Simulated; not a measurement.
# Collinear magnetic orders of FeSb2

Aim: find out whether FeSb2 carries moments, and which collinear order costs least.

Method: PBEsol; plane-wave spin-polarised DFT, collinear, default PAW files, self-consistent single point.

Most raw output is cut from this account.

### 1. The structure

Symmetry: Pnnm, No. 58, orthorhombic system. Conventional cell: a = 5.823 Å, b = 6.523 Å, c = 3.194 Å, α = 90.00°, β = 90.00°, γ = 90.00°. Fe has 6 Sb at 2.57 to 2.59 Å nearest. Nearest to Sb lie 3 Fe at 2.57 to 2.59 Å. Farther neighbours are not listed.

### 2. Run 1 (ferro ++)

The first start has every moment pointing the same way.

input.yaml reads:

```yaml
crystal:
  lattice:
    - [5.823, 0.0, 0.0]
    - [0.0, 6.523, 0.0]
    - [0.0, 0.0, 3.194]
  atoms:
    - { symbol: Fe, position: [0.0, 0.0, 0.0], spin: 2.8 }
    - { symbol: Fe, position: [0.5, 0.5, 0.5], spin: 2.8 }
    - { symbol: Sb, position: [0.1882, 0.6437, 0.0] }
    - { symbol: Sb, position: [0.8118, 0.3563, 0.0] }
    - { symbol: Sb, position: [0.6882, 0.8563, 0.5] }
    - { symbol: Sb, position: [0.3118, 0.1437, 0.5] }
magnetization:
  spin_polarized: true
kpoints:
  mp_grid: { grid: [6, 6, 10] }
hamiltonian:
  xc: pbesol
scf:
  occupations: { method: fermi_dirac, width: 0.1 }
  lower_state_search: "off"
checkpoint:
  write: ground.run
  compress: false
  write_wavefunctions: false
  write_every: 100000
```

Command:

```console
> dft run input.yaml --threads 8 --pin off --max-ram 15360MiB --backend cpu --events-out ev --progress --plain --runs-dir out
```

The job ended after 24 s (8 threads of Arm Neoverse V2, shared host; peak memory 1.2 GiB).

Site moment by atom:

```csv
atom,site moment (μB)
Fe1,0.562
Fe2,0.562
Sb3,-0.022
Sb4,-0.022
Sb5,-0.022
Sb6,-0.022
```

The run ends ferromagnetic, with moments up to 0.562 μB.

### 3. Order 2, typed as antiferro q=(1/2,0,1/2) +−+−

Wavevectors q are in fractions of the reciprocal vectors of the first cell as typed.

Opposed moments come next.

This order needs a doubled cell of 12 atoms.

input.yaml, the sections that differ from step 2:

```yaml
crystal:
  lattice:
    - [11.646, 0.0, 0.0]
    - [0.0, 6.523, 0.0]
    - [5.823, 0.0, 3.194]
  atoms:
    - { symbol: Fe, position: [0.0, 0.0, 0.0], spin: 2.8 }
    - { symbol: Fe, position: [0.5, 0.0, 0.0], spin: -2.8 }
    - { symbol: Fe, position: [0.0, 0.5, 0.5], spin: 2.8 }
    - { symbol: Fe, position: [0.5, 0.5, 0.5], spin: -2.8 }
    - { symbol: Sb, position: [0.0941, 0.6437, 0.0] }
    - { symbol: Sb, position: [0.5941, 0.6437, 0.0] }
    - { symbol: Sb, position: [0.4059, 0.3563, 0.0] }
    - { symbol: Sb, position: [0.9059, 0.3563, 0.0] }
    - { symbol: Sb, position: [0.0941, 0.8563, 0.5] }
    - { symbol: Sb, position: [0.5941, 0.8563, 0.5] }
    - { symbol: Sb, position: [0.9059, 0.1437, 0.5] }
    - { symbol: Sb, position: [0.4059, 0.1437, 0.5] }
kpoints:
  mp_grid: { grid: [6, 5, 10] }
# magnetization, hamiltonian, scf, checkpoint: as in step 2
```

The job ended after 0.02 s (8 threads; peak memory 0.033 GiB).

The program refused the input before any cycle.

The program's message: “Error: lattice basis is severely non-reduced: shortest translation is 6.3880 Å, but the {-1,0,1}³ search on the as-given basis sees 6.5230 Å — symmetry detection works on the as-given basis, and so do …”

### 4. Run 3 (antiferro q=(0,0,1/2) +−+−)

The density is converged from the given moments; the state reached depends on that start.

This order needs a doubled cell of 12 atoms.

input.yaml, the sections that differ from step 3:

```yaml
crystal:
  lattice:
    - [5.823, 0.0, 0.0]
    - [0.0, 6.523, 0.0]
    - [0.0, 0.0, 6.388]
  atoms:
    - { symbol: Fe, position: [0.0, 0.0, 0.0], spin: 2.8 }
    - { symbol: Fe, position: [0.0, 0.0, 0.5], spin: -2.8 }
    - { symbol: Fe, position: [0.5, 0.5, 0.25], spin: 2.8 }
    - { symbol: Fe, position: [0.5, 0.5, 0.75], spin: -2.8 }
    - { symbol: Sb, position: [0.1882, 0.6437, 0.0] }
    - { symbol: Sb, position: [0.1882, 0.6437, 0.5] }
    - { symbol: Sb, position: [0.8118, 0.3563, 0.0] }
    - { symbol: Sb, position: [0.8118, 0.3563, 0.5] }
    - { symbol: Sb, position: [0.6882, 0.8563, 0.25] }
    - { symbol: Sb, position: [0.6882, 0.8563, 0.75] }
    - { symbol: Sb, position: [0.3118, 0.1437, 0.25] }
    - { symbol: Sb, position: [0.3118, 0.1437, 0.75] }
kpoints:
  mp_grid: { grid: [6, 6, 5] }
# magnetization, hamiltonian, scf, checkpoint: as in step 3
```

Run time: 92 s. Hardware: 8 threads; peak memory 2.6 GiB; 12 min of CPU time.

Site moment by atom:

```csv
atom,site moment (μB)
Fe1,0.492
Fe2,-0.492
Fe3,0.492
Fe4,-0.492
Sb5,-0.008
Sb6,0.008
Sb7,-0.008
Sb8,0.008
Sb9,-0.008
Sb10,0.008
Sb11,-0.008
Sb12,0.008
```

The run ends antiferromagnetic, with moments up to 0.492 μB, 0.176 meV an atom below the first run in free energy.

### 5. Run 4 (antiferro +−)

A self-consistent run from these starting moments shows which magnetic state they lead to.

input.yaml, the sections that differ from step 4:

```yaml
crystal:
  lattice:
    - [5.823, 0.0, 0.0]
    - [0.0, 6.523, 0.0]
    - [0.0, 0.0, 3.194]
  atoms:
    - { symbol: Fe, position: [0.0, 0.0, 0.0], spin: 2.8 }
    - { symbol: Fe, position: [0.5, 0.5, 0.5], spin: -2.8 }
    - { symbol: Sb, position: [0.1882, 0.6437, 0.0] }
    - { symbol: Sb, position: [0.8118, 0.3563, 0.0] }
    - { symbol: Sb, position: [0.6882, 0.8563, 0.5] }
    - { symbol: Sb, position: [0.3118, 0.1437, 0.5] }
kpoints:
  mp_grid: { grid: [6, 6, 10] }
# magnetization, hamiltonian, scf, checkpoint: as in step 4
```

Elapsed: 23 s, on 8 threads; peak memory 1.4 GiB.

The run ends antiferromagnetic, with moments up to 1.10 μB, 4.48 meV an atom below the first run in free energy.

### 6. Run 5 (antiferro q=(1/2,0,0) +−+−)

This order needs a doubled cell of 12 atoms.

input.yaml, the sections that differ from step 5:

```yaml
crystal:
  lattice:
    - [11.646, 0.0, 0.0]
    - [0.0, 6.523, 0.0]
    - [0.0, 0.0, 3.194]
  atoms:
    - { symbol: Fe, position: [0.0, 0.0, 0.0], spin: 2.8 }
    - { symbol: Fe, position: [0.5, 0.0, 0.0], spin: -2.8 }
    - { symbol: Fe, position: [0.25, 0.5, 0.5], spin: 2.8 }
    - { symbol: Fe, position: [0.75, 0.5, 0.5], spin: -2.8 }
    - { symbol: Sb, position: [0.0941, 0.6437, 0.0] }
    - { symbol: Sb, position: [0.5941, 0.6437, 0.0] }
    - { symbol: Sb, position: [0.4059, 0.3563, 0.0] }
    - { symbol: Sb, position: [0.9059, 0.3563, 0.0] }
    - { symbol: Sb, position: [0.3441, 0.8563, 0.5] }
    - { symbol: Sb, position: [0.8441, 0.8563, 0.5] }
    - { symbol: Sb, position: [0.1559, 0.1437, 0.5] }
    - { symbol: Sb, position: [0.6559, 0.1437, 0.5] }
kpoints:
  mp_grid: { grid: [3, 6, 10] }
# magnetization, hamiltonian, scf, checkpoint: as in step 5
```

Elapsed: 31 s, on 8 threads; peak memory 2.4 GiB; 3.9 min of CPU time.

The run ends antiferromagnetic, with moments up to 0.892 μB, 0.247 meV an atom below the first run in free energy.

### 7. Order 6, typed as antiferro q=(0,1/2,0) +−+−

This order needs a doubled cell of 12 atoms.

This run holds the same structure in another cell (a 11.646 → 5.823 Å, b 6.523 → 13.046 Å).

input.yaml, the sections that differ from step 6:

```yaml
crystal:
  lattice:
    - [5.823, 0.0, 0.0]
    - [0.0, 13.046, 0.0]
    - [0.0, 0.0, 3.194]
  atoms:
    - { symbol: Fe, position: [0.0, 0.0, 0.0], spin: 2.8 }
    - { symbol: Fe, position: [0.0, 0.5, 0.0], spin: -2.8 }
    - { symbol: Fe, position: [0.5, 0.25, 0.5], spin: 2.8 }
    - { symbol: Fe, position: [0.5, 0.75, 0.5], spin: -2.8 }
    - { symbol: Sb, position: [0.1882, 0.32185, 0.0] }
    - { symbol: Sb, position: [0.1882, 0.82185, 0.0] }
    - { symbol: Sb, position: [0.8118, 0.17815, 0.0] }
    - { symbol: Sb, position: [0.8118, 0.67815, 0.0] }
    - { symbol: Sb, position: [0.6882, 0.42815, 0.5] }
    - { symbol: Sb, position: [0.6882, 0.92815, 0.5] }
    - { symbol: Sb, position: [0.3118, 0.07185, 0.5] }
    - { symbol: Sb, position: [0.3118, 0.57185, 0.5] }
kpoints:
  mp_grid: { grid: [6, 3, 10] }
# magnetization, hamiltonian, scf, checkpoint: as in step 6
```

It took 29 s on 8 threads; peak memory 2.4 GiB; 3.8 min of CPU time.

The run ends antiferromagnetic, with moments up to 0.970 μB, 2.55 meV an atom below the first run in free energy.

### 8. Energies of the orders

Lowest of the starts tried; no proof of the ground state. Ranking, by row:

```csv
typed order,final state,order kept,energy over the lowest (meV an atom),energy (meV a magnetic atom),largest moment (μB),net moment (μB a cell),atoms
antiferro +-,antiferromagnetic,yes,0,0,1.103,0,6
"antiferro q=(0,1/2,0) +-+-",antiferromagnetic,yes,1.924,5.771,0.97,0,12
"antiferro q=(1/2,0,0) +-+-",antiferromagnetic,yes,4.231,12.69,0.892,0,12
"antiferro q=(0,0,1/2) +-+-",antiferromagnetic,yes,4.303,12.91,0.492,0,12
ferro ++,ferromagnetic,yes,4.479,13.44,0.562,0.91,6
```

### 9. Against a Heisenberg model

Couplings from a run on the lowest state (constrained moments), the nearest shells, then any above a tenth of the largest J:

```csv
pair,distance (Å),mean J (meV),range within the shell (meV)
Fe–Fe,3.19,7.96,0
Fe–Fe,4.65,-0.862,0
Fe–Fe,5.82,0.980,0
Fe–Fe,6.39,-1.42,0
Fe–Fe,6.49,-0.185,0
Fe–Fe,6.52,-1.11,0
Fe–Fe,6.64,-0.145,0
Fe–Fe,7.26,0.0493,0
```

With E = −Σ J e·e over ordered pairs, summed pair by pair out to 11.59 Å, the orders cost (meV a magnetic atom):

```csv
typed order,self-consistent,from the couplings
antiferro +-,0.0,0.0
"antiferro q=(0,1/2,0) +-+-",5.8,6.6
"antiferro q=(1/2,0,0) +-+-",12.7,14.2
"antiferro q=(0,0,1/2) +-+-",12.9,45.3
ferro ++,13.4,22.5
```

### 10. Outcome

```yaml
lowest_state_found: antiferromagnetic (typed antiferro +−)
largest_site_moment_in_that_state: 1.10 μB
net_moment_a_cell_in_that_state: 0 μB
next_state: antiferromagnetic, 5.77 meV a magnetic atom higher
```

**Reading.** Of the runs that finished, the antiferromagnetic state from the start «antiferro +−» lies lowest, with moments up to 1.10 μB, 5.8 meV a magnetic atom below the next, another antiferromagnetic state. The couplings rank the orders otherwise than the self-consistent runs; why was not tested. Not in the ranking, since the run did not finish: «antiferro q=(1/2,0,1/2) +−+−».

What this leaves open: Only free energies at a smearing of 0.1 eV are compared; with states at the Fermi level the differences shift at zero width. Only 5 distinct collinear end states were compared; further patterns, canted and longer-period orders are not in the ranking. The cell is a database entry; whether it is the phase that this substance takes at low temperature was not checked, so the results belong to this structure alone. The program's own search for lower states was off in the run that this rests on.

[Logs and program files are shortened in this print: banners, set-up blocks, solver, clock and traceback lines can be left out without a mark of their own.]

[Logs are printed without paths, hosts, clocks, repeated set-up lines and the standing remarks that a program may print on its own settings, such as how far it seeks lower states.]

[Hosts, paths, dates, database ids (printed as entryN), source tags and the programs' standing remarks are cut or masked in the printed files.]

[Where a cell is said to come from a database of computed structures, the database is the Materials Project.]
